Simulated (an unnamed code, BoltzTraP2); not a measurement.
# Carriers in KBr

How do electrons and holes move in KBr? Find the band edges, their curvature and the transport coefficients against doping.

Calculated with the unnamed code; DFT LDA, scalar-relativistic, plane waves, PAW.

## (1) The starting structure

It takes space group Pm-3m (No. 221, cubic). The conventional cell has a = 4.043 Å, b = 4.043 Å, c = 4.043 Å, α = 90.00°, β = 90.00°, γ = 90.00°. Nearest to K lie 8 Br at 3.50 Å. Nearest to Br lie 8 K at 3.50 Å. Farther neighbours and most contacts between anions are not listed.

Coordinates:

```cif
data_structure
_symmetry_space_group_name_H-M 'P 1'
_symmetry_Int_Tables_number 1
_cell_length_a 4.0435
_cell_length_b 4.0435
_cell_length_c 4.0435
_cell_angle_alpha 90.000
_cell_angle_beta 90.000
_cell_angle_gamma 90.000
_cell_volume 66.11
loop_
_atom_site_label
_atom_site_type_symbol
_atom_site_fract_x
_atom_site_fract_y
_atom_site_fract_z
_atom_site_occupancy
K1 K 0.00000 0.00000 0.00000 1
Br2 Br 0.50000 0.50000 0.50000 1
```

## (2) A first look on a coarse mesh

A coarse mesh with broad smearing shows cheaply whether there is a gap and how far the cell is from rest. The later settings follow from it.

input.yaml

```yaml
crystal:
  lattice:
    - [4.043499, 0.0, 0.0]
    - [0.0, 4.043499, 0.0]
    - [0.0, 0.0, 4.043499]
  atoms:
    - { symbol: K, position: [0.0, 0.0, 0.0] }
    - { symbol: Br, position: [0.5, 0.5, 0.5] }
kpoints:
  mp_grid: { grid: [4, 4, 4] }
hamiltonian:
  xc: lda
scf:
  occupations: { method: gaussian, width: 0.1 }
output:
  forces: true
  stress: true
  eigenvalues: true
```

The run is started by

```
$ dft run input.yaml --threads 2 --pin off --max-ram 5120MiB --backend cpu --events-out ev --progress --plain --runs-dir out
```

Numbers of over 12 decimals in the logs are rounded to 6 here.

Output:

```text
Engine: dft, x86_64-unknown-linux-gnu
Pseudopotentials: kind: paw
Pseudopotential: K, paw, valence charge 9, recommended cutoff 420 eV (normal), K.paw
Pseudopotential: Br, paw, valence charge 7, recommended cutoff 420 eV (normal), Br.paw
Functional definition: SPW92
  exchange = slater_x
  correlation = pw_c
Crystal: 2 atoms, lattice volume = 66.111 Å³
Basis set: ecut = 420 eV, 1309 PW (Γ)
Bands: 12, of which v1, the nominal top of the filled ones, is band 8 counted from 1 (7 counted from 0)
Symmetry: 48 space group operations
Space group: Pm-3m (ITA 221), of the structure as read, at distance tolerance 4.0e-5 Å
k-points: 10 of 64
Non-local potential: K, projectors of the file, l = 0: 3, l = 1: 2, l = 2: 2
Non-local potential: Br, projectors of the file, l = 0: 2, l = 1: 2, l = 2: 2
PAW form: soft (Blöchl's): semilocal exchange-correlation on the pseudo side does not see the compensation charge
PAW frozen core: K, regenerated for the run's functional, and the local potential with it (the file was generated under x = pbe(κ = 0.804, μ = 0.219515), c = pbe(β = 0.066725))
PAW frozen core: Br, regenerated for the run's functional, and the local potential with it (the file was generated under x = pbe(κ = 0.804, μ = 0.219515), c = pbe(β = 0.066725))
PAW one-centre angular grid: K, 110 points (default); XC on 64 Gauss nodes
PAW one-centre angular grid: Br, 110 points (default); XC on 64 Gauss nodes
Initial density: superposition of atomic densities (neutral atoms: chi_scale 0, normalization atom), corrected by the library's trained network
Initial wavefunctions: pseudopotential atomic-orbital guess
Functional: x = slater, c = lda
SCF iter   1: F=—  HF=-4193.479809 eV  |F-HF|=—  |Δ(HF+E_count)|=         —  Δρ=4.85e-3  dr2=1.02e-2  ethr=1.77e-3  ⟨swp⟩=6.0  Hψ=762  notcnv=0
preconditioner: auto → none  [insulator: Δε(μ)=3.420 eV  Ē_g=14.355 eV  σ=0.100 eV  W_gap=1.00  n_scr=6 (ndim 8)  ℏωp=17.1 eV  f_vac=0.009  D(μ)=0.00/eV (n_scr^D=0)  ε∞_Penn≈2.4]
SCF iter   2: F=—  HF=-4193.476919 eV  |F-HF|=—  |Δ(HF+E_count)|=   2.89e-3  Δρ=2.39e-3  dr2=1.79e-3  ethr=6.38e-5  ⟨swp⟩=2.0  Hψ=262  notcnv=0
SCF iter   3: F=—  HF=-4193.476492 eV  |F-HF|=—  |Δ(HF+E_count)|=   4.26e-4  Δρ=2.24e-4  dr2=3.68e-5  ethr=1.12e-5  ⟨swp⟩=1.0  Hψ=120  notcnv=0
SCF iter   4: F=—  HF=-4193.476485 eV  |F-HF|=—  |Δ(HF+E_count)|=   7.66e-6  Δρ=4.28e-5  dr2=1.16e-6  ethr=2.30e-7  ⟨swp⟩=2.0  Hψ=154  notcnv=0
iter 5 did not close the SCF: its close was put off for the readings that it lacked (scf_convergence_deferred on its scf_iter line)
SCF iter   5: F=-4193.476484 eV  HF=-4193.476484 eV  |F-HF|=2.76e-10  |Δ(HF+E_count)|=   3.32e-7  Δρ=1.60e-5  dr2=3.67e-8  ethr=7.26e-9  ⟨swp⟩=2.0  Hψ=190  notcnv=0
SCF iter   6: F=-4193.476484 eV  HF=-4193.476484 eV  |F-HF|=7.88e-10  |Δ(HF+E_count)|=   1.01e-9  Δρ=2.42e-6  dr2=1.85e-9  ethr=2.29e-10  ⟨swp⟩=3.6  Hψ=561  notcnv=0
SCF 1 converged in 6 iterations: F = -4193.476484 eV  dr2 = 1.85e-9
  greatest PAW one-centre occupation: 0.985 electrons in one spin orbital (limit 2), on the K atom at site 0 (counted from 0), in its partial waves of l = 0
SCF converged after 6 iterations
Free energy (F): -4193.476484 eV
Harris-Foulkes:  -4193.476484 eV  (|F-HF|=7.88e-10)
Internal energy: -4193.476484 eV  (E = F + TS)
E sigma→0 (E₀):  -4193.476484 eV
Fermi energy:    3.749523 eV
--- Per-component energies (eV) ---
  E_band       = -127.380381
  E_kinetic    = 387.146402
  E_local      = -777.022695  (includes V_loc(G=0)·N_el)
  E_nonlocal   = 86.912401
  E_hartree    = 243.366184
  E_xc         = -394.406034
  E_vxc        = -268.649769  (∫ρ·V_xc dr)
  E_paw        = -2903.249648  (= ΣΔE_a)
  E_vpaw       = -42.499761  (= ΣTr[D̂ρ^β])
  E_aug_tail   = -0.000003  (compensation charges beyond the density's cutoff)
  E_ewald      = -836.687102
  E_core_change = 0.464011  (= ΣΔE_core)
  E_smearing   = -0.000000  (= −TS)
  E_closure    = 0.000000  (closes the sum)
  Σ components = -4193.476484   (vs F -4193.476484, Δ=0.00e0)
--- Forces (eV/Å), atoms counted from 1 ---
  atom   1  K     -0.00000000    -0.00000000     0.00000000
  atom   2  Br    -0.00000000    -0.00000000     0.00000000
  max |Σ_I F_I| component: 9.12e-31 eV/Å
--- Stress (GPa, compression-positive) ---
       -2.602221      -0.000000       0.000000
       -0.000000      -2.602221       0.000000
        0.000000       0.000000      -2.602221
  P = ⅓ Tr σ = -2.6022 GPa (-26.022 kbar)
--- Band table (eV; the first three rows and the last of 10) ---
  k-point 0: bands = [... 4 lower, -9.9341, 1.7455, 1.7455, 1.7455, 5.4817, 7.5998, 7.5998, 11.4850]
  k-point 1: bands = [... 4 lower, -9.8614, 0.7176, 1.7583, 1.7583, 6.7041, 8.0643, 8.7044, 11.3492]
  k-point 2: bands = [... 4 lower, -9.7840, -0.0078, 1.7702, 1.7702, 8.1513, 8.9088, 9.3625, 10.7254]
  k-point 9: bands = [... 4 lower, -10.0514, 0.5508, 0.5508, 0.5508, 9.1140, 9.1140, 9.1140, 11.1779]
```

It took 0.32 s on 2 threads of Intel Xeon Platinum 8488C (Sapphire Rapids), shared host; peak memory 0.33 GiB.

A gap read on the k-mesh alone can miss the band edges.

Numbers from this step:

| Quantity | Value |
| --- | --- |
| free energy | -4193.4765 eV |
| pressure | -2.602 GPa |
| energy per atom | -2096.7382 eV |
| volume per atom | 33.06 Å³ |
| VBM k | 0, -0.5, -0.5 |
| CBM k | 0, 0, 0 |
| gap on the ground-state mesh | 3.468 eV |
| direct gap on the ground-state mesh | 3.736 eV |

The cell starts stretched (-2.6 GPa), and the mesh shows a gap of 3.47 eV.

## (3) Relaxing the structure

Band edges move by tens of meV for each per cent of volume, so cell and ions are relaxed before anything is read from the bands.

input.yaml, the sections that differ from step 2:

```yaml
kpoints:
  mp_grid: { grid: [6, 6, 6] }
scf:
  occupations: { method: gaussian, width: 0.02 }
relax:
  adjacent_minimum: "off"
  f_tol: 0.005
  max_steps: 80
  cell: { stress_tol: 0.05 }
# crystal, hamiltonian, output: as in step 2
```

Output:

```text
[...]
Crystal: 2 atoms, lattice volume = 66.111 Å³
Basis set: ecut = 420 eV, 1309 PW (Γ)
Bands: 12, of which v1, the nominal top of the filled ones, is band 8 counted from 1 (7 counted from 0)
Symmetry: 48 space group operations
[...]
k-points: 20 of 216
[...]
SCF iter   1: F=—  HF=-4193.484726 eV  |F-HF|=—  |Δ(HF+E_count)|=         —  Δρ=4.90e-3  dr2=1.10e-2  ethr=1.77e-3  ⟨swp⟩=7.0  Hψ=1641  notcnv=0
[...]
SCF iter   6: F=-4193.481341 eV  HF=-4193.481341 eV  |F-HF|=1.19e-9  |Δ(HF+E_count)|=   5.03e-9  Δρ=2.22e-6  dr2=1.98e-9  ethr=2.40e-10  ⟨swp⟩=3.2  Hψ=1011  notcnv=0
SCF 1 converged in 6 iterations: F = -4193.481341 eV  dr2 = 1.98e-9
[...]
relax step   1: F+E_penalty+E_count = -4193.48134124 eV  Δ(F+E_penalty+E_count) = +0.000e0 eV  max|allowed force component| = 2.925e-30 eV/Å  Δτ_max = 0.0000 Å  P = -2.641 GPa  Ω = 66.111 Å³  (6 SCF iters, dr2 threshold 1.00e-7 eV, accepted)
Crystal: 2 atoms, lattice volume = 61.838 Å³
Basis set: ecut = 420 eV, 1213 PW (Γ)
[...]
iter 1 solved again at ethr=1.78e-5 eV; its pass at ethr=3.10e-3 eV (dr2=2.86e-3 eV) is discarded
[...]
SCF iter   5: F=-4193.542443 eV  HF=-4193.542443 eV  |F-HF|=7.78e-9  |Δ(HF+E_count)|=   2.67e-9  Δρ=7.32e-6  dr2=1.57e-8  ethr=1.25e-9  ⟨swp⟩=6.8  Hψ=1245  notcnv=0
SCF 2 converged in 5 iterations: F = -4193.542443 eV  dr2 = 1.57e-8
relax step   2: F+E_penalty+E_count = -4193.54244308 eV  Δ(F+E_penalty+E_count) = -6.110e-2 eV  max|allowed force component| = 8.012e-31 eV/Å  Δτ_max = 0.0000 Å  P = -1.847 GPa  Ω = 61.838 Å³  energy of the carried Pulay correction = +4.140e-4 eV  (5 SCF iters, dr2 threshold 2.00e-7 eV, accepted)
Crystal: 2 atoms, lattice volume = 53.773 Å³
Basis set: ecut = 420 eV, 1021 PW (Γ)
[...]
SCF iter   5: F=-4193.571596 eV  HF=-4193.571596 eV  |F-HF|=2.12e-8  |Δ(HF+E_count)|=   1.76e-7  Δρ=1.47e-5  dr2=4.69e-8  ethr=1.25e-9  ⟨swp⟩=7.2  Hψ=1314  notcnv=0
SCF 3 converged in 5 iterations: F = -4193.571596 eV  dr2 = 4.69e-8
relax step   3: F+E_penalty+E_count = -4193.57159649 eV  Δ(F+E_penalty+E_count) = -2.915e-2 eV  max|allowed force component| = 1.403e-30 eV/Å  Δτ_max = 0.0000 Å  P = +1.147 GPa  Ω = 53.773 Å³  energy of the carried Pulay correction = +1.276e-3 eV  (5 SCF iters, dr2 threshold 2.00e-7 eV, accepted)
[...]
relax step   4: F+E_penalty+E_count = -4193.57936659 eV  Δ(F+E_penalty+E_count) = -7.770e-3 eV  max|allowed force component| = 1.906e-30 eV/Å  Δτ_max = 0.0000 Å  P = -0.028 GPa  Ω = 56.182 Å³  energy of the carried Pulay correction = +1.007e-3 eV  (4 SCF iters, dr2 threshold 2.00e-7 eV, accepted)
[...]
SCF iter   5: F=-4193.578372 eV  HF=-4193.578372 eV  |F-HF|=8.19e-12  |Δ(HF+E_count)|=  2.36e-11  Δρ=2.36e-7  dr2=1.61e-11  ethr=1.00e-12  ⟨swp⟩=6.3  Hψ=1114  notcnv=0
SCF 5 converged in 5 iterations: F = -4193.578372 eV  dr2 = 1.61e-11
relax step   5: F+E_penalty+E_count = -4193.57837194 eV  Δ(F+E_penalty+E_count) = +9.946e-4 eV  max|allowed force component| = 2.662e-30 eV/Å  Δτ_max = 0.0000 Å  P = -0.030 GPa  Ω = 56.182 Å³  stress off target by 3.05e-2 GPa  SCF on the basis re-selected at this cell (its energy is not comparable with the rows above)  (5 SCF iters)
basis re-selected at this cell: Δ(F+E_penalty+E_count) = +9.946e-4 eV, ΔP = -0.003 GPa vs the last step (what re-selecting the basis moved, of the pressure what is left beyond the Pulay correction that the steps carried, after the strain that the cell walked since its last selection, with what the two solves' SCF thresholds leave and, on support functions, any second-order correction that the steps lacked; it is no measure of the basis error at this ecutwfc). The dense FFT grid was sized anew with the basis: this SCF ran on 27×27×27 points, the steps before it on 30×30×30, so part of this shift can come from that change (see relax.cell in the input reference). [rest of the remark cut]
SCF converged after 5 iterations
Free energy (F): -4193.578372 eV
[...]
Internal energy: -4193.578372 eV  (E = F + TS)
E sigma→0 (E₀):  -4193.578372 eV
Fermi energy:    5.450724 eV
[...]
--- Stress (GPa, compression-positive) ---
       -0.030472      -0.000000       0.000000
       -0.000000      -0.030472       0.000000
        0.000000       0.000000      -0.030472
  P = ⅓ Tr σ = -0.0305 GPa (-0.305 kbar)
--- Band table (eV; the first three rows and the last of 20) ---
  k-point 0: bands = [... 4 lower, -8.3187, 3.1164, 3.1164, 3.1164, 7.4627, 8.7637, 8.7637, 13.2275]
  k-point 1: bands = [... 4 lower, -8.2745, 2.3727, 3.1119, 3.1119, 8.1752, 9.0033, 9.5428, 13.1469]
  k-point 2: bands = [... 4 lower, -8.1728, 1.3073, 3.1012, 3.1012, 9.4181, 9.6739, 11.0857, 13.1637]
  k-point 19: bands = [... 4 lower, -8.5095, 1.4995, 1.4995, 1.4995, 10.9110, 10.9110, 10.9110, 13.2953]
--- Relaxed structure (4 steps of the walk, 4 accepted, 1 SCFs on fresh bases) ---
  F+E_penalty+E_count = -4193.57837194 eV   max|allowed force component| = 2.662e-30 eV/Å   (the final SCF, on the basis selected at the relaxed cell)
  cell:  # Å, volume = 56.1824 Å³
    - [3.830012, 0, 0]
    - [0, 3.830012, 0]
    - [0, 0, 3.830012]
  atoms:
    - { symbol: K, position: [0, 0, 0] }
    - { symbol: Br, position: [0.500000, 0.500000, 0.500000] }
```

Wall time 2.1 s (2 threads); peak memory 0.37 GiB; 3.8 s of CPU time.

The steps of the relaxation:

| step | energy less that of the first step (eV) | largest force component (eV/Å) | pressure (GPa) | volume (Å³) |
| --- | --- | --- | --- | --- |
| 1 | 0.0000 | 0.0000 | -2.64 | 66.11 |
| 2 | -0.0611 | 0.0000 | -1.85 | 61.84 |
| 3 | -0.0903 | 0.0000 | 1.15 | 53.77 |
| 4 | -0.0980 | 0.0000 | -0.03 | 56.18 |
| 5* | -0.0970 | 0.0000 | -0.03 | 56.18 |

Relaxation steps marked * repeat the geometry before them on a plane-wave basis chosen anew for their cell, so energy and pressure can jump there.

The run keeps the 48 symmetry operations that it works with, so distortions that break them were not tested.

| conventional cell, symmetrised | before | after | change |
| --- | --- | --- | --- |
| a (Å) | 4.043 | 3.830 | -5.3 % |
| b (Å) | 4.043 | 3.830 | -5.3 % |
| c (Å) | 4.043 | 3.830 | -5.3 % |
| volume (Å³/atom) | 33.06 | 28.09 | -15.0 % |

Final coordinates:

```
K Br
1.0
     3.83001    0.00000    0.00000
     0.00000    3.83001    0.00000
     0.00000    0.00000    3.83001
K Br
1 1
Direct
  0.00000 0.00000 0.00000
  0.50000 0.50000 0.50000
```

Numbers from this step:

```yaml
free_energy: -4193.5784 eV
pressure: -0.03047 GPa
energy_per_atom: -2096.7892 eV
volume_per_atom: 28.09 Å³
gap_on_the_ground_state_mesh: 4.024 eV
direct_gap_on_the_ground_state_mesh: 4.346 eV
```

The relaxation ends with a pressure of -0.03 GPa.

## (4) Relaxation

This relaxation starts from the cell in which the run before ended, with a plane-wave basis chosen for that cell.

input.yaml, the sections that differ from step 3:

```yaml
crystal:
  lattice:
    - [3.8300122188, 0.0, 0.0]
    - [0.0, 3.8300122188, 0.0]
    - [0.0, 0.0, 3.8300122188]
  atoms:
    - { symbol: K, position: [0.0, 0.0, 0.0] }
    - { symbol: Br, position: [0.5, 0.5, 0.5] }
output:
  forces: true
  stress: true
  eigenvalues: true
  write_density: true
  write_potential: true
  elf: true
  volumetric_format: npy
# kpoints, hamiltonian, scf, relax: as in step 3
```

Output:

```text
[...]
Crystal: 2 atoms, lattice volume = 56.182 Å³
Basis set: ecut = 420 eV, 1045 PW (Γ)
Bands: 12, of which v1, the nominal top of the filled ones, is band 8 counted from 1 (7 counted from 0)
Symmetry: 48 space group operations
[...]
k-points: 20 of 216
[...]
k-point 19: bands = [... 4 lower, -8.5095, 1.4995, 1.4995, 1.4995, 10.9110, 10.9110, 10.9110, 13.2953]
--- Relaxed structure (1 steps of the walk, 1 accepted, 1 SCFs on fresh bases) ---
[...]
cell:  # Å, volume = 56.1824 Å³
    - [3.8300122188, 0.0, 0.0]
    - [0.0, 3.8300122188, 0.0]
    - [0.0, 0.0, 3.8300122188]
  atoms:
    - { symbol: K, position: [0.0, 0.0, 0.0] }
    - { symbol: Br, position: [0.5, 0.5, 0.5] }
[key lines of the parts left out:]
SCF converged after 4 iterations
Free energy (F): -4193.578372 eV
Fermi energy:    5.450722 eV
P = ⅓ Tr σ = -0.0305 GPa (-0.305 kbar)
```

Run time: 0.87 s. Hardware: 2 threads; peak memory 0.36 GiB; 1.6 s of CPU time.

Little changed from the start: no atom moved by 0.005 Å and no cell edge by 0.1 %.

Numbers from this step:

```yaml
pressure: -0.03048 GPa
```

## (5) Tight relaxation

The runs that follow take small differences, which need a base closer to rest than an ordinary relaxation gives.

input.yaml, the sections that differ from step 4:

```yaml
scf:
  occupations: { method: fixed }
output:
  forces: true
  stress: true
  eigenvalues: true
relax:
  adjacent_minimum: "off"
  f_tol: 0.001
  max_steps: 60
  cell: { stress_tol: 0.01 }
# crystal, kpoints, hamiltonian: as in step 4
```

Output:

```text
[...]
Crystal: 2 atoms, lattice volume = 56.182 Å³
Basis set: ecut = 420 eV, 1045 PW (Γ)
Bands: 12, of which v1, the nominal top of the filled ones, is band 8 counted from 1 (7 counted from 0)
Symmetry: 48 space group operations
[...]
k-points: 20 of 216
[...]
k-point 2: bands = [... 4 lower, -8.1591, 1.3158, 3.1127, 3.1127, 9.4359, 9.6845, 11.1019, 13.1788]
  k-point 19: bands = [... 4 lower, -8.4969, 1.5076, 1.5076, 1.5076, 10.9263, 10.9263, 10.9263, 13.3131]
--- Relaxed structure (3 steps of the walk, 3 accepted, 1 SCFs on fresh bases) ---
[...]
cell:  # Å, volume = 56.1114 Å³
    - [3.828397, 0, 0]
    - [0, 3.828397, 0]
    - [0, 0, 3.828397]
  atoms:
    - { symbol: K, position: [0, 0, 0] }
    - { symbol: Br, position: [0.5, 0.5, 0.5] }
[key lines of the parts left out:]
SCF converged after 4 iterations
Free energy (F): -4193.578382 eV
Fermi energy:    3.450943 eV
P = ⅓ Tr σ = -0.0000 GPa (-0.000 kbar)
```

Run time: 1.5 s. Hardware: 2 threads; peak memory 0.35 GiB; 2.7 s of CPU time.

Little changed from the start: no atom moved by 0.005 Å and no cell edge by 0.1 %.

Numbers from this step:

- pressure: -2.34e-5 GPa
- volume per atom: 28.06 Å³
- gap on the ground-state mesh: 4.029 eV
- direct gap on the ground-state mesh: 4.352 eV

[end of part 1 of 3]

[Launcher and loader lines and one remark on files are left out of these logs.]

[Logs are printed without paths, hosts, clocks, repeated set-up lines and the standing remarks that a program may print on its own settings, such as how far it seeks lower states.]

[Hosts, paths, dates, database ids (printed as entryN), source tags and the programs' standing remarks are cut or masked in the printed files.]
